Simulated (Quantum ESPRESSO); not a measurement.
# The valence band of TlClO3 as photoemission sees it, part 2 of 19

Wanted: projected DOS of TlClO3, weighted into photoemission and X-ray emission spectra, at several levels of theory.

Quantum ESPRESSO 7.5; DFT, PBEsol, plane waves, ultrasoft GBRV pseudopotentials, scalar-relativistic (the session's first sound run).

So far. Step 2 (The base run: self-consistent run): At this level the gap is 4.20 eV on the k-mesh of the self-consistent run, which can miss the band edges.

## Step 3: The base run: levels for the DOS

The levels for the density of states are solved on the fixed potential, without another SCF cycle.

The input, nscf.in:

```
&control
  calculation = 'nscf'
  prefix = 'pes'
  outdir = './tmp'
  pseudo_dir = './pp'
  verbosity = 'high'
/
&system
  ibrav = 0
  nat = 5
  ntyp = 3
  ecutwfc = 40.0
  ecutrho = 200.0
  occupations = 'smearing'
  nbnd = 33
  smearing = 'fd'
  degauss = 0.00147
/
&electrons
  conv_thr = 3e-08
  mixing_beta = 0.5
  electron_maxstep = 120
  diago_full_acc = .true.
/
ATOMIC_SPECIES
Tl 204.3800 tl_pbesol_v1.2.uspp.F.UPF
Cl 35.4500 cl_pbesol_v1.4.uspp.F.UPF
O 15.9990 o_pbesol_v1.2.uspp.F.UPF
CELL_PARAMETERS angstrom
 3.058187764 1.765645529 2.908599315
 -3.058187764 1.765645529 2.908599315
 0.000000000 -3.531291058 2.908599315
ATOMIC_POSITIONS crystal
Tl 0.999344000 0.999344000 0.999344000
Cl 0.511158000 0.511158000 0.511158000
O 0.444228000 0.841042000 0.444228000
O 0.444228000 0.444228000 0.841042000
O 0.841042000 0.444228000 0.444228000
K_POINTS automatic
8 8 8 0 0 0
```

On the command line:

```bash
$ OMP_NUM_THREADS=1 mpirun -n 4 pw.x -nk 4 -in nscf.in > nscf.out
```

The log of the run:

```text
[banner, memory and clock lines left out]
Program PWSCF v.7.5 starts

          URL

     Atomic positions and unit cell read from directory:
     ./tmp/pes.save/

     Message from routine setup:
     using ibrav=0 with symmetry is DISCOURAGED, use correct ibrav instead

     G-vector sticks info

     bravais-lattice index     =            0
     lattice parameter (alat)  =       8.6454  a.u.
     unit-cell volume          =     635.9155 (a.u.)^3
     number of atoms/cell      =            5
     number of atomic types    =            3
     number of electrons       =        38.00
     number of Kohn-Sham states=           33
     kinetic-energy cutoff     =      40.0000  Ry
     charge density cutoff     =     200.0000  Ry
     Exchange-correlation= SLA  PW   PSX  PSC
                           (   1   4  10   8   0   0   0)

     celldm(1)=   8.645361  celldm(2)=   0.000000  celldm(3)=   0.000000
     celldm(4)=   0.000000  celldm(5)=   0.000000  celldm(6)=   0.000000

     crystal axes: (cart. coord. in units of alat)
               a(1) = (   0.668467   0.385940   0.635769 )
               a(2) = (  -0.668467   0.385940   0.635769 )
               a(3) = (   0.000000  -0.771879   0.635769 )

     reciprocal axes: (cart. coord. in units 2 pi/alat)
               b(1) = (  0.747980  0.431847  0.524299 )
               b(2) = ( -0.747980  0.431847  0.524299 )
               b(3) = (  0.000000 -0.863693  0.524299 )

     PseudoPot. # 1 for Tl read from file:
     ./pp/tl_pbesol_v1.2.uspp.F.UPF
     Pseudo is Ultrasoft + core correction, Zval = 13.0
     Generated by new atomic code, or converted to UPF format
     Using radial grid of  899 points,  6 beta functions with:
                l(1) =   0
                l(2) =   0
                l(3) =   1
                l(4) =   1
                l(5) =   2
                l(6) =   2
     Q(r) pseudized with  6 coefficients,  rinner =    1.100   1.100   1.100
                                                       1.100   1.100

     PseudoPot. # 2 for Cl read from file:
     ./pp/cl_pbesol_v1.4.uspp.F.UPF
     Pseudo is Ultrasoft + core correction, Zval =  7.0
     Generated by new atomic code, or converted to UPF format
     Using radial grid of  909 points,  6 beta functions with:
                l(1) =   0
                l(2) =   0
                l(3) =   1
                l(4) =   1
                l(5) =   2
                l(6) =   2
     Q(r) pseudized with  8 coefficients,  rinner =    1.300   1.300   1.300
                                                       1.300   1.300

     PseudoPot. # 3 for O  read from file:
     ./pp/o_pbesol_v1.2.uspp.F.UPF
     Pseudo is Ultrasoft + core correction, Zval =  6.0
     Generated by new atomic code, or converted to UPF format
     Using radial grid of  737 points,  5 beta functions with:
                l(1) =   0
                l(2) =   0
                l(3) =   1
                l(4) =   1
                l(5) =   2
     Q(r) pseudized with  8 coefficients,  rinner =    0.900   0.900   0.900
                                                       0.900   0.900

     atomic species   valence    mass     pseudopotential
     Tl               13.00   204.38000     Tl( 1.00)
     Cl                7.00    35.45000     Cl( 1.00)
     O                 6.00    15.99900     O ( 1.00)

      6 Sym. Ops. (no inversion) found

                                    s                        frac. trans.

      isym =  1     identity

 cryst.   s( 1) = (     1          0          0      )
                  (     0          1          0      )
                  (     0          0          1      )

 cart.    s( 1) = (  1.0000000  0.0000000  0.0000000 )
                  (  0.0000000  1.0000000 -0.0000000 )
                  (  0.0000000 -0.0000000  1.0000000 )

      isym =  2     120 deg rotation - cryst. axis [0,0,1]

 cryst.   s( 2) = (     0          1          0      )
                  (     0          0          1      )
                  (     1          0          0      )

 cart.    s( 2) = ( -0.5000000 -0.8660254  0.0000000 )
                  (  0.8660254 -0.5000000  0.0000000 )
                  (  0.0000000  0.0000000  1.0000000 )

      isym =  3     120 deg rotation - cryst. axis [0,0,-1]

 cryst.   s( 3) = (     0          0          1      )
                  (     1          0          0      )
                  (     0          1          0      )

 cart.    s( 3) = ( -0.5000000  0.8660254 -0.0000000 )
                  ( -0.8660254 -0.5000000  0.0000000 )
                  ( -0.0000000 -0.0000000  1.0000000 )

      isym =  4     inv. 180 deg rotation - cart. axis [1,0,0]

 cryst.   s( 4) = (     0          1          0      )
                  (     1          0          0      )
                  (     0          0          1      )

 cart.    s( 4) = ( -1.0000000  0.0000000  0.0000000 )
                  ( -0.0000000  1.0000000 -0.0000000 )
                  ( -0.0000000 -0.0000000  1.0000000 )

      isym =  5     inv. 180 deg rotation - cryst. axis [0,1,0]

 cryst.   s( 5) = (     1          0          0      )
                  (     0          0          1      )
                  (     0          1          0      )

 cart.    s( 5) = (  0.5000000  0.8660254 -0.0000000 )
                  (  0.8660254 -0.5000000  0.0000000 )
                  (  0.0000000 -0.0000000  1.0000000 )

      isym =  6     inv. 180 deg rotation - cryst. axis [1,1,0]

 cryst.   s( 6) = (     0          0          1      )
                  (     0          1          0      )
                  (     1          0          0      )

 cart.    s( 6) = (  0.5000000 -0.8660254  0.0000000 )
                  ( -0.8660254 -0.5000000  0.0000000 )
                  ( -0.0000000  0.0000000  1.0000000 )

   Cartesian axes

     site n.     atom                  positions (alat units)
         1        Tl     tau(   1) = (   0.0000000  -0.0000000   1.9060570  )
         2        Cl     tau(   2) = (   0.0000000   0.0000000   0.9749359  )
         3        O      tau(   3) = (  -0.2652570   0.1531462   1.0995619  )
         4        O      tau(   4) = (   0.0000000  -0.3062924   1.0995619  )
         5        O      tau(   5) = (   0.2652570   0.1531462   1.0995619  )

   Crystallographic axes

     site n.     atom                  positions (cryst. coord.)
         1        Tl     tau(   1) = (  0.9993440  0.9993440  0.9993440  )
         2        Cl     tau(   2) = (  0.5111580  0.5111580  0.5111580  )
         3        O      tau(   3) = (  0.4442280  0.8410420  0.4442280  )
         4        O      tau(   4) = (  0.4442280  0.4442280  0.8410420  )
[...]
occupation numbers
     1.0000   1.0000   1.0000   1.0000   1.0000   1.0000   1.0000   1.0000
     1.0000   1.0000   1.0000   1.0000   1.0000   1.0000   1.0000   1.0000
     1.0000   1.0000   1.0000   0.0000   0.0000   0.0000   0.0000   0.0000
     0.0000   0.0000   0.0000   0.0000   0.0000   0.0000   0.0000   0.0000
     0.0000

          k = 0.0000-0.2159 0.1311 (  2732 PWs)   bands (ev):

[...]
18.7029

     occupation numbers
[...]
0.0000

          k = 0.0000-0.3239 0.1966 (  2724 PWs)   bands (ev):

[...]
18.8090

     occupation numbers
[...]
0.0000

          k = 0.0000 0.4318-0.2621 (  2722 PWs)   bands (ev):

[...]
18.8196

     occupation numbers
[...]
0.0000

          k =-0.0935-0.0540 0.1311 (  2721 PWs)   bands (ev):

[...]
18.5555

     occupation numbers
[...]
0.0000

          k =-0.0935-0.1619 0.1966 (  2726 PWs)   bands (ev):

[...]
18.4973

     occupation numbers
[...]
0.0000

          k =-0.0935-0.2699 0.2621 (  2723 PWs)   bands (ev):

[...]
18.5246

     occupation numbers
[...]
0.0000

          k =-0.0935 0.4858-0.1966 (  2719 PWs)   bands (ev):

[...]
occupation numbers
[...]
k =-0.0935 0.3779-0.1311 (  2716 PWs)   bands (ev):

[...]
occupation numbers
[...]
k =-0.0935 0.2699-0.0655 (  2711 PWs)   bands (ev):

[...]
occupation numbers
[...]
k =-0.0935 0.1619-0.0000 (  2723 PWs)   bands (ev):

[...]
occupation numbers
[...]
k =-0.1870-0.1080 0.2621 (  2712 PWs)   bands (ev):

[...]
occupation numbers
[...]
k =-0.1870-0.2159 0.3277 (  2720 PWs)   bands (ev):

[...]
occupation numbers
[...]
k =-0.1870 0.5398-0.1311 (  2713 PWs)   bands (ev):

[...]
occupation numbers
[...]
k =-0.1870 0.4318-0.0655 (  2714 PWs)   bands (ev):

[...]
occupation numbers
[...]
k =-0.1870 0.3239-0.0000 (  2714 PWs)   bands (ev):

[...]
k =-0.2805-0.1619 0.3932 (  2712 PWs)   bands (ev):

[...]
k =-0.2805 0.5938-0.0655 (  2723 PWs)   bands (ev):

[...]
k =-0.2805 0.4858-0.0000 (  2714 PWs)   bands (ev):

[...]
k = 0.3740 0.2159-0.5243 (  2720 PWs)   bands (ev):

[...]
k = 0.0000 0.0000 0.1966 (  2720 PWs)   bands (ev):

[...]
k = 0.0000-0.1080 0.2621 (  2731 PWs)   bands (ev):

[...]
k = 0.0000-0.2159 0.3277 (  2720 PWs)   bands (ev):

[...]
k = 0.0000 0.5398-0.1311 (  2714 PWs)   bands (ev):

[...]
k = 0.0000 0.4318-0.0655 (  2727 PWs)   bands (ev):

[...]
k = 0.0000 0.3239-0.0000 (  2717 PWs)   bands (ev):

[...]
k = 0.0000 0.2159 0.0655 (  2719 PWs)   bands (ev):

[...]
k =-0.0935-0.0540 0.3277 (  2732 PWs)   bands (ev):

[...]
k =-0.0935-0.1619 0.3932 (  2724 PWs)   bands (ev):

[...]
k =-0.0935 0.5938-0.0655 (  2715 PWs)   bands (ev):

[...]
k =-0.0935 0.4858-0.0000 (  2713 PWs)   bands (ev):

[...]
k =-0.0935 0.3779 0.0655 (  2707 PWs)   bands (ev):

[...]
k =-0.0935 0.2699 0.1311 (  2710 PWs)   bands (ev):

[...]
k =-0.1870-0.1080 0.4588 (  2722 PWs)   bands (ev):

[...]
k =-0.1870 0.6478-0.0000 (  2718 PWs)   bands (ev):

[...]
k =-0.1870 0.5398 0.0655 (  2720 PWs)   bands (ev):

[...]
k =-0.1870 0.4318 0.1311 (  2706 PWs)   bands (ev):

[...]
k =-0.1870 0.3239 0.1966 (  2719 PWs)   bands (ev):

[...]
k = 0.4675 0.2699-0.4588 (  2735 PWs)   bands (ev):

[...]
k = 0.4675 0.1619-0.3932 (  2718 PWs)   bands (ev):

[...]
k = 0.4675 0.0540-0.3277 (  2715 PWs)   bands (ev):

[...]
k = 0.4675-0.0540-0.2621 (  2714 PWs)   bands (ev):

[...]
k = 0.3740 0.2159-0.3277 (  2715 PWs)   bands (ev):

[...]
k = 0.3740 0.1080-0.2621 (  2711 PWs)   bands (ev):

[...]
k = 0.2805 0.1619-0.1966 (  2717 PWs)   bands (ev):

[...]
k = 0.0000 0.0000 0.3932 (  2732 PWs)   bands (ev):

[...]
k = 0.0000-0.1080 0.4588 (  2728 PWs)   bands (ev):

[...]
k = 0.0000 0.6478-0.0000 (  2711 PWs)   bands (ev):

[...]
k = 0.0000 0.5398 0.0655 (  2714 PWs)   bands (ev):

[...]
k = 0.0000 0.4318 0.1311 (  2707 PWs)   bands (ev):

[...]
k =-0.0935-0.0540 0.5243 (  2715 PWs)   bands (ev):

[...]
k =-0.0935 0.7018 0.0655 (  2720 PWs)   bands (ev):

[...]
k =-0.0935 0.5938 0.1311 (  2716 PWs)   bands (ev):

[...]
k =-0.0935 0.4858 0.1966 (  2710 PWs)   bands (ev):

[...]
k = 0.5610 0.3239-0.3932 (  2729 PWs)   bands (ev):

[...]
k = 0.5610 0.2159-0.3277 (  2714 PWs)   bands (ev):

[...]
k = 0.5610 0.1080-0.2621 (  2706 PWs)   bands (ev):

[...]
occupation numbers
[...]
k = 0.4675 0.2699-0.2621 (  2709 PWs)   bands (ev):

[...]
occupation numbers
[...]
k = 0.0000 0.0000 0.5898 (  2711 PWs)   bands (ev):

[...]
occupation numbers
[...]
k = 0.0000 0.7557 0.1311 (  2711 PWs)   bands (ev):

[...]
occupation numbers
[...]
k = 0.0000 0.6478 0.1966 (  2702 PWs)   bands (ev):

[...]
18.9282

     occupation numbers
[...]
0.0000

          k = 0.6545 0.3779-0.3277 (  2714 PWs)   bands (ev):

[...]
19.8074

     occupation numbers
[...]
0.0000

          k = 0.6545 0.2699-0.2621 (  2706 PWs)   bands (ev):

[...]
19.1810

     occupation numbers
[...]
0.0000

          k = 0.0000 0.0000-0.7864 (  2694 PWs)   bands (ev):

   -20.8220 -15.7999 -15.7999  -8.0177  -5.8541  -5.8541  -5.8288  -5.8176
    -5.8176  -3.5839  -3.2136  -3.2136   0.0441   0.0441   0.5284   1.8908
     1.8908   2.7758   3.0335   7.3397   7.6594   7.6594   9.5620   9.5620
     9.9797  13.8604  15.1936  15.6026  15.6026  18.0179  18.0179  19.0617
    20.3306

     occupation numbers
     1.0000   1.0000   1.0000   1.0000   1.0000   1.0000   1.0000   1.0000
     1.0000   1.0000   1.0000   1.0000   1.0000   1.0000   1.0000   1.0000
     1.0000   1.0000   1.0000   0.0000   0.0000   0.0000   0.0000   0.0000
     0.0000   0.0000   0.0000   0.0000   0.0000   0.0000   0.0000   0.0000
     0.0000

     the Fermi energy is     4.9237 ev
     (compare with:     4.9236 eV, computed in scf)

     XML data file, pseudopotentials, collected wavefunctions

                                        0.00s GPU  (    1117 calls)
```

Elapsed: 29 s, on 4 MPI ranks of Arm Neoverse V2, shared host.

(Continued in part 3 of 19.)

[Logs are printed without paths, hosts, clocks, repeated set-up lines and the standing remarks that a program may print on its own settings, such as how far it seeks lower states.]

[Hosts, paths, dates, database ids (printed as entryN), source tags and the programs' standing remarks are cut or masked in the printed files.]

[Maps of the electrostatic potential energy from the unnamed code leave out the sawtooth potential of an applied field or a dipole correction, so their vacuum need not be flat; work functions include it.]

[Peak lists hold at most the 14 tallest peaks of each spectrum; further lines can be left out.]
